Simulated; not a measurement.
# Bands, cutoff and cost in G0W0 for HfS2 (layers cut from the bulk crystal)

Aim: see how the G0W0 gap of HfS2 (layers cut from the bulk crystal) on PBE moves with empty bands and screening cutoff, and what each rung costs.

Program: an electronic-structure code. Level of theory: G0W0 on PBE, plane waves, PAW; PAW set soft_1. Results are calculated unless marked as measured.

## 1. The structure

The cell holds 3 atoms: 2 S and 1 Hf. Its edges and angles: a = 3.623 Å, b = 3.623 Å, c = 29.000 Å, α = 90.0°, β = 90.0°, γ = 120.0°. It derives from HfS2. Vacuum lies along c.

The structure was relaxed with PBE-D3(BJ). The runs that relaxed it are not among those shown. Spin-orbit coupling is left out unless a step names it. The Coulomb interaction is cut off across the vacuum.

## 2. 110 empty bands, screening to 28 eV

G0W0 replaces the xc potential by the self-energy, built once from these orbitals. Only a window of levels is corrected, while the sums run over the empty bands that the input names. This step takes PAW set soft_1 files.

input.yaml reads:

```yaml
crystal:
  lattice:
    - [3.6230536076, 0.0, 0.0]
    - [-1.8115268038, 3.1376564635, 0.0]
    - [0.0, 0.0, 29.0]
  atoms:
    - { symbol: S, position: [0.3333333333, 0.6666666667, 0.4498966028] }
    - { symbol: Hf, position: [0.0, 0.0, 0.5] }
    - { symbol: S, position: [0.6666666667, 0.3333333333, 0.5501033972] }
  periodic: [true, true, false]
kpoints:
  mp_grid: { grid: [6, 6, 1] }
hamiltonian:
  xc: pbe
  pseudopotentials: { kind: paw, paw: { folder: soft_1 } }
scf:
  occupations: { method: fixed }
gw:
  n_empty_bands: 110
  ecut_chi: 28
  qp_bands: [v2, c2]
  qp_kpoints: band_edges
  screening: { model: contour_deformation }
```

Started as:

```bash
dft run input.yaml --threads 4 --pin off --max-ram 17510MiB --backend cpu --events-out ev --progress --plain --runs-dir out
```

Numbers of over 12 decimals in the logs are rounded to 6 here.

The program printed:

```text
Engine: dft, aarch64-unknown-linux-gnu
Pseudopotentials: kind: paw
Pseudopotential: S, paw, valence charge 6, recommended cutoff 420 eV (normal), soft_1/S.paw
Pseudopotential: Hf, paw, valence charge 26, recommended cutoff 420 eV (normal), soft_1/Hf.paw
Functional definition: PBE
  parameter kappa = 0.804
  parameter beta = 0.066725
  exchange = pbe_x(kappa = kappa, mu = beta*pi^2/3)
  correlation = pbe_c(beta = beta)
Crystal: 3 atoms, lattice volume = 329.669 Å³
Basis set: ecut = 420 eV, 6337 PW (Γ)
Bands: 23, of which v1, the nominal top of the filled ones, is band 19 counted from 1 (18 counted from 0)
Symmetry: 12 space group operations
Space group: P-3m1 (ITA 164), of the structure as read, at distance tolerance 6.9e-5 Å
k-points: 7 of 36
Non-local potential: S, projectors of the file, l = 0: 2, l = 1: 2, l = 2: 1
Non-local potential: Hf, projectors of the file, l = 0: 3, l = 1: 2, l = 2: 2, l = 3: 3
PAW form: soft (Blöchl's): semilocal exchange-correlation on the pseudo side does not see the compensation charge
PAW one-centre angular grid: S, 110 points (default); XC on 64 Gauss nodes
PAW one-centre angular grid: Hf, 590 points (default); XC on 64 Gauss nodes
Initial density: superposition of atomic densities (neutral atoms: chi_scale 0, normalization atom)
Initial wavefunctions: pseudopotential atomic-orbital guess
Functional: x = pbe(κ = 0.804, μ = 0.219515), c = pbe(β = 0.066725)
SCF iter   1: F=—  HF=-17531.936353 eV  |F-HF|=—  |Δ(HF+E_count)|=         —  Δρ=2.39e-2  dr2=3.05e0  ethr=3.10e-3  ⟨swp⟩=7.3  Hψ=915  notcnv=0  defer=11
preconditioner: auto → none  [insulator: Δε(μ)=2.187 eV  Ē_g=11.543 eV  n_scr=16 (ndim 8)  ℏωp=11.2 eV  f_vac=0.769  ε∞_Penn≈1.9]
SCF iter   2: F=—  HF=-17531.245253 eV  |F-HF|=—  |Δ(HF+E_count)|=   6.91e-1  Δρ=1.27e-2  dr2=1.06e0  ethr=3.10e-3  ⟨swp⟩=4.4  Hψ=469  notcnv=0  defer=13
SCF iter   3: F=—  HF=-17531.079856 eV  |F-HF|=—  |Δ(HF+E_count)|=   1.65e-1  Δρ=6.41e-3  dr2=2.81e-1  ethr=2.79e-3  ⟨swp⟩=4.7  Hψ=393  notcnv=0  defer=12
SCF iter   4: F=—  HF=-17531.032306 eV  |F-HF|=—  |Δ(HF+E_count)|=   4.75e-2  Δρ=3.24e-3  dr2=2.81e-2  ethr=7.39e-4  ⟨swp⟩=3.7  Hψ=349  notcnv=0  defer=13
SCF iter   5: F=—  HF=-17531.033301 eV  |F-HF|=—  |Δ(HF+E_count)|=   9.95e-4  Δρ=9.20e-4  dr2=1.73e-3  ethr=7.39e-5  ⟨swp⟩=3.4  Hψ=350  notcnv=0  defer=13
SCF iter   6: F=—  HF=-17531.032674 eV  |F-HF|=—  |Δ(HF+E_count)|=   6.27e-4  Δρ=2.30e-4  dr2=1.62e-4  ethr=4.56e-6  ⟨swp⟩=3.1  Hψ=426  notcnv=0  defer=13
SCF iter   7: F=—  HF=-17531.032652 eV  |F-HF|=—  |Δ(HF+E_count)|=   2.21e-5  Δρ=7.86e-5  dr2=3.21e-5  ethr=4.25e-7  ⟨swp⟩=2.9  Hψ=342  notcnv=0  defer=13
SCF iter   8: F=—  HF=-17531.032644 eV  |F-HF|=—  |Δ(HF+E_count)|=   7.75e-6  Δρ=2.64e-5  dr2=2.88e-6  ethr=8.46e-8  ⟨swp⟩=3.3  Hψ=297  notcnv=0  defer=13
SCF iter   9: F=—  HF=-17531.032644 eV  |F-HF|=—  |Δ(HF+E_count)|=   3.61e-7  Δρ=4.96e-6  dr2=1.11e-7  ethr=7.57e-9  ⟨swp⟩=3.1  Hψ=308  notcnv=0  defer=13
SCF iter  10: F=-17531.032644 eV  HF=-17531.032644 eV  |F-HF|=1.51e-9  |Δ(HF+E_count)|=   1.45e-8  Δρ=1.02e-6  dr2=3.54e-9  ethr=2.63e-10  ⟨swp⟩=14.4  Hψ=957  notcnv=0
SCF 1 converged in 10 iterations: F = -17531.032644 eV  dr2 = 3.54e-9
  greatest PAW one-centre occupation: 0.999 electrons in one spin orbital (limit 2), on the Hf atom at site 1 (counted from 0), in its partial waves of l = 0
NSCF: frozen V_eff on 7 k-points
G₀W₀ screening: q 1/7
[... further progress lines ...]
SCF converged after 10 iterations
Free energy (F): -17531.032644 eV
Harris-Foulkes:  -17531.032644 eV  (|F-HF|=1.51e-9)
Internal energy: -17531.032644 eV  (E = F + TS)
E sigma→0 (E₀):  -17531.032644 eV
Fermi energy:    -6.342950 eV
--- Per-component energies (eV) ---
  E_band       = -790.105559
  E_kinetic    = 615.927532
  E_local      = -78347.939924  (includes V_loc(G=0)·N_el)
  E_nonlocal   = 130.044639
  E_hartree    = 38655.013233
  E_xc         = -443.776786
  E_vxc        = -419.364966  (∫ρ·V_xc dr)
  E_paw        = -8914.796055  (= ΣΔE_a)
  E_vpaw       = -78.807968  (= ΣTr[D̂ρ^β])
  E_aug_tail   = 0.000081  (compensation charges beyond the density's cutoff)
  E_ewald      = 30774.494638
  E_smearing   = -0.000000  (= −TS)
  E_closure    = -0.000000  (closes the sum)
  Σ components = -17531.032644   (vs F -17531.032644, Δ=0.00e0)
--- Band table (eV; the first three rows and the last of 7) ---
  k-point 0: bands = [... 15 lower, -8.9668, -7.2541, -6.3429, -6.3429, -4.2919, -4.2919, -3.5770, -1.0340]
  k-point 1: bands = [... 15 lower, -8.8208, -7.8627, -6.9298, -6.8540, -4.4298, -3.5167, -3.0532, -1.4628]
  k-point 2: bands = [... 15 lower, -8.8873, -8.7048, -7.3868, -7.2488, -4.9389, -2.6042, -2.3753, -0.6301]
  k-point 6: bands = [... 15 lower, -9.7972, -8.2325, -8.2325, -8.1519, -3.5384, -2.7308, -2.7308, -0.4133]
--- G₀W₀: contour deformation, 7 samples at zero and on the imaginary axis and 2 off it, 36 q-points, 110 empty bands' worth ---
  eigenvalues of the whole cell's RPA ε∞ on this k-mesh (on a slab, of 1 + 4πα/V) = 1.1558, 3.1718, 3.1718; static W/v taken at q = 0 is 0.523318
  bands read: the sum over 129 bands ends inside a degenerate multiplet in 1 slot, whose members it reads at an even weight; the widest, k=0: bands 129 to 130 (counted from 1) at 1/2 each
  gw.qp_kpoints: band_edges: 7 of 7 stored k-points solved, in 1 pass; an edge of the gap read off the rows below is read off those points alone
    ik  band        ε_KS         Σx   Σc(E_QP)       V_xc       Z   E_QP_lin       E_QP  E_QP is
     0    18     -6.3429   -18.6206     2.2048   -16.3261  0.7423    -6.4328    -6.4326  root
     0    19     -6.3429   -18.6206     2.2048   -16.3261  0.7423    -6.4328    -6.4326  root
     0    20     -4.2919   -10.7592    -3.9823   -15.9038  0.7430    -3.0672    -3.1296  root
     0    21     -4.2919   -10.7592    -3.9823   -15.9038  0.7430    -3.0672    -3.1296  root
     1    18     -6.9298   -18.1278     2.1534   -15.8444  0.7364    -7.0603    -7.0598  root
     1    19     -6.8540   -17.8838     2.4947   -15.1551  0.7302    -7.0899    -7.0880  root
     1    20     -4.4298   -10.4158    -3.7678   -15.2815  0.7446    -3.2788    -3.3319  root
     1    21     -3.5167   -11.2149    -4.1261   -16.5166  0.7300    -2.2705    -2.3412  root
     2    18     -7.3868   -18.3536     2.5007   -15.6427  0.7303    -7.5986    -7.5970  root
     2    19     -7.2488   -18.0154     2.6147   -15.1588  0.7224    -7.4928    -7.4906  root
     2    20     -4.9389   -10.0722    -3.4665   -14.5641  0.7484    -3.8703    -3.9135  root
     2    21     -2.6042   -11.3710    -4.7431   -17.3522  0.7138    -1.2871    -1.3660  root
     3    18     -7.6540   -17.9848     2.7886   -14.8890  0.7162    -7.9651    -7.9611  root
     3    19     -7.3970   -18.5953     2.6578   -15.7026  0.7301    -7.6339    -7.6320  root
     3    20     -5.1222   -10.2393    -3.2964   -14.5441  0.7484    -4.0737    -4.1137  root
     3    21     -2.2016   -11.8279    -5.0556   -18.1831  0.7096    -0.8119    -0.9020  root
     4    18     -7.9247   -17.9158     2.4754   -15.2409  0.7193    -8.1263    -8.1242  root
     4    19     -6.9422   -18.2052     2.5713   -15.4219  0.7277    -7.1558    -7.1543  root
     4    20     -3.9567   -10.3744    -4.0871   -15.5773  0.7343    -2.7798    -2.8410  root
     4    21     -3.7090   -10.7203    -3.6477   -15.4491  0.7339    -2.5764    -2.6279  root
     5    18     -8.3201   -18.2557     2.8842   -15.1212  0.7052    -8.5736    -8.5704  root
     5    19     -7.5987   -18.1446     2.7740   -15.0985  0.7163    -7.8735    -7.8707  root
     5    20     -4.2096   -10.5832    -3.6281   -15.2736  0.7393    -3.0945    -3.1474  root
     5    21     -2.8203   -10.8620    -4.4207   -16.4578  0.7197    -1.5765    -1.6451  root
     6    18     -8.2325   -18.3705     2.9775   -15.1564  0.6921    -8.4715    -8.4691  root
     6    19     -8.1519   -18.1466     3.0665   -14.7260  0.7078    -8.5109    -8.5060  root
     6    20     -3.5384   -10.2879    -4.3827   -15.8169  0.7371    -2.3225    -2.3920  root
     6    21     -2.7308   -10.9506    -4.4354   -16.5584  0.7140    -1.4876    -1.5584  root
```

The job ended after 17 s (4 threads of Arm Neoverse V2, shared host; peak memory 0.79 GiB; 62 s of CPU time).

The column dr2 measures how far the density is from self-consistency, as an energy; F and HF (Harris–Foulkes) agree once it is small.

This step gave:

```yaml
bands_summed: 129
plane_waves_in_the_screening_matrix: 127
q_points_in_the_mesh: 36
g0w0_gap_on_the_mesh: 2.319 eV
k_of_the_valence_top: 0, 0, 0
k_of_the_conduction_bottom: 0, -0.5, 0
starting_gap_on_the_mesh: 1.221 eV
z_at_the_valence_top: 0.7423
z_at_the_conduction_bottom: 0.7484
least_direct_g0w0_gap_on_the_computed_points: 3.303 eV
```

The gap on the mesh goes from 1.22 eV to 2.32 eV, a correction of +1.10 eV. Between the two edge states, bare exchange in place of the xc potential would open the gap by 6.60 eV, and correlation takes back 5.50 eV.

## 3. 264 empty bands, screening to 50 eV

Bands and screening cutoff are moved together, since each hides the error of the other.

input.yaml, as its differences from that of step 2:

```diff
@@ -17,5 +17,6 @@
   occupations: { method: fixed }
+  convergence: { dr2_threshold: 1.0e-10 }
 gw:
-  n_empty_bands: 110
-  ecut_chi: 28
+  n_empty_bands: 264
+  ecut_chi: 50.0
   qp_bands: [v2, c2]
```

The program printed:

```text
[...]
Crystal: 3 atoms, lattice volume = 329.669 Å³
Basis set: ecut = 420 eV, 6337 PW (Γ)
Bands: 23, of which v1, the nominal top of the filled ones, is band 19 counted from 1 (18 counted from 0)
Symmetry: 12 space group operations
[...]
k-points: 7 of 36
[...]
SCF iter   1: F=—  HF=-17531.936353 eV  |F-HF|=—  |Δ(HF+E_count)|=         —  Δρ=2.39e-2  dr2=3.05e0  ethr=3.10e-3  ⟨swp⟩=7.3  Hψ=915  notcnv=0  defer=11
[...]
SCF iter  12: F=-17531.032644 eV  HF=-17531.032644 eV  |F-HF|=0.00e0  |Δ(HF+E_count)|=  5.09e-11  Δρ=2.27e-8  dr2=1.48e-12  ethr=1.00e-12  ⟨swp⟩=14.1  Hψ=934  notcnv=0
SCF 1 converged in 12 iterations: F = -17531.032644 eV  dr2 = 1.48e-12
[...]
NSCF: frozen V_eff on 7 k-points
G₀W₀ screening: q 1/7
[... further progress lines ...]
SCF converged after 12 iterations
Free energy (F): -17531.032644 eV
[...]
Internal energy: -17531.032644 eV  (E = F + TS)
E sigma→0 (E₀):  -17531.032644 eV
Fermi energy:    -6.343030 eV
[...]
--- Band table (eV; the first three rows and the last of 7) ---
  k-point 0: bands = [... 15 lower, -8.9669, -7.2542, -6.3430, -6.3430, -4.2920, -4.2920, -3.5771, -1.0340]
  k-point 1: bands = [... 15 lower, -8.8209, -7.8628, -6.9299, -6.8541, -4.4299, -3.5168, -3.0533, -1.4629]
  k-point 2: bands = [... 15 lower, -8.8873, -8.7049, -7.3869, -7.2488, -4.9390, -2.6042, -2.3754, -0.6302]
  k-point 6: bands = [... 15 lower, -9.7973, -8.2326, -8.2326, -8.1520, -3.5384, -2.7309, -2.7309, -0.4134]
[...]
0    18     -6.3430   -18.6206     1.9553   -16.3261  0.7332    -6.6857    -6.6822  root
     0    19     -6.3430   -18.6206     1.9553   -16.3261  0.7332    -6.6857    -6.6822  root
     0    20     -4.2920   -10.7592    -4.2507   -15.9038  0.7365    -3.3656    -3.3982  root
     0    21     -4.2920   -10.7592    -4.2507   -15.9038  0.7365    -3.3656    -3.3982  root
     1    18     -6.9299   -18.1278     1.9123   -15.8444  0.7282    -7.3055    -7.3010  root
     1    19     -6.8541   -17.8839     2.2822   -15.1551  0.7216    -7.3079    -7.3006  root
     1    20     -4.4299   -10.4158    -4.0231   -15.2816  0.7378    -3.5591    -3.5872  root
     1    21     -3.5168   -11.2150    -4.4024   -16.5166  0.7230    -2.5790    -2.6176  root
[...]
6    18     -8.2326   -18.3705     2.7847   -15.1564  0.6833    -8.6704    -8.6620  root
     6    19     -8.1520   -18.1466     2.8783   -14.7260  0.7011    -8.7069    -8.6943  root
     6    20     -3.5384   -10.2879    -4.6562   -15.8169  0.7303    -2.6281    -2.6656  root
     6    21     -2.7309   -10.9506    -4.7054   -16.5585  0.7062    -1.7935    -1.8284  root
```

Wall time 48 s (4 threads); peak memory 1.6 GiB.

Numbers from this step:

* bands summed: 283
* plane waves in the screening matrix: 249
* q-points in the mesh: 36
* G0W0 gap on the mesh: 2.331 eV
* k of the valence top: 0, 0, 0
* k of the conduction bottom: 0, -0.5, 0
* starting gap on the mesh: 1.221 eV
* Z at the valence top: 0.7332
* Z at the conduction bottom: 0.7415
* least direct G0W0 gap on the computed points: 3.284 eV

Against the run with 6×6×1 mesh, 110 empty bands, screening to 28 eV, PAW set soft_1 files, the gap moves by +0.012 eV.

## 4. Convergence and cost

Times are wall times on 4 threads of Arm Neoverse V2, shared host, good to a factor of about two.

| mesh | files | frequency | bands summed | cutoff (eV) | start (eV) | G0W0 (eV) | time | host memory (GiB) |
| --- | --- | --- | --- | --- | --- | --- | --- | --- |
| 6×6×1 | PAW set soft_1 | contour deformation | 129 | 28 | 1.221 | 2.319 | 17 s | 0.79 |
| 6×6×1 | PAW set soft_1 | contour deformation | 283 | 50 | 1.221 | 2.331 | 48 s | 1.6 |

The parts of the quasiparticle energy at the two band edges (eV; QP = start + Σx + Σc − Vxc):

| run | edge | start | Σx | Σc | Vxc | Z | QP |
| --- | --- | --- | --- | --- | --- | --- | --- |
| 129 bands | valence top | -6.34 | -18.62 | 2.20 | -16.33 | 0.74 | -6.43 |
| 129 bands | conduction bottom | -5.12 | -10.24 | -3.30 | -14.54 | 0.75 | -4.11 |
| 283 bands | valence top | -6.34 | -18.62 | 1.96 | -16.33 | 0.73 | -6.68 |
| 283 bands | conduction bottom | -5.12 | -10.24 | -3.53 | -14.54 | 0.74 | -4.35 |

## 5. Summary of results

* 129 bands, 28 eV: 2.319 eV
* 283 bands, 50 eV: 2.331 eV
* estimated limit in bands and cutoff: 2.34 eV
* mesh and start: 6×6×1, PBE

What this shows: A line in one over the bands through the two rungs gives 2.34 eV, +0.01 eV from the top rung; with two points alone it is an unchecked estimate. The rungs stand 0.02 eV (129 bands) and 0.01 eV (283 bands) from it. From 129 to 283 bands the gap moves by +0.01 eV while the time grows 2.9-fold. Σc changes by −0.25 eV at the valence top and −0.24 eV at the conduction bottom, so the levels themselves move more than the gap between them. The mesh in the plane is coarse for a sheet; gap and any exciton binding can still move on denser ones. The many-body steps are scalar-relativistic: spin-orbit coupling is not in them.

[Paths, hosts, dates, memory and timing lines, banners, echoed tables and standing remarks are left out of the program output.]

[Logs are printed without paths, hosts, clocks, repeated set-up lines and the standing remarks that a program may print on its own settings, such as how far it seeks lower states.]

[Runs of the session that timed out or met a known fault of the program may be left out.]

[Cells called generated may have been cut or substituted from an entry of the Crystallography Open Database or the Materials Project.]

[Hosts, paths, dates, database ids (printed as entryN), source tags and the programs' standing remarks are cut or masked in the printed files.]
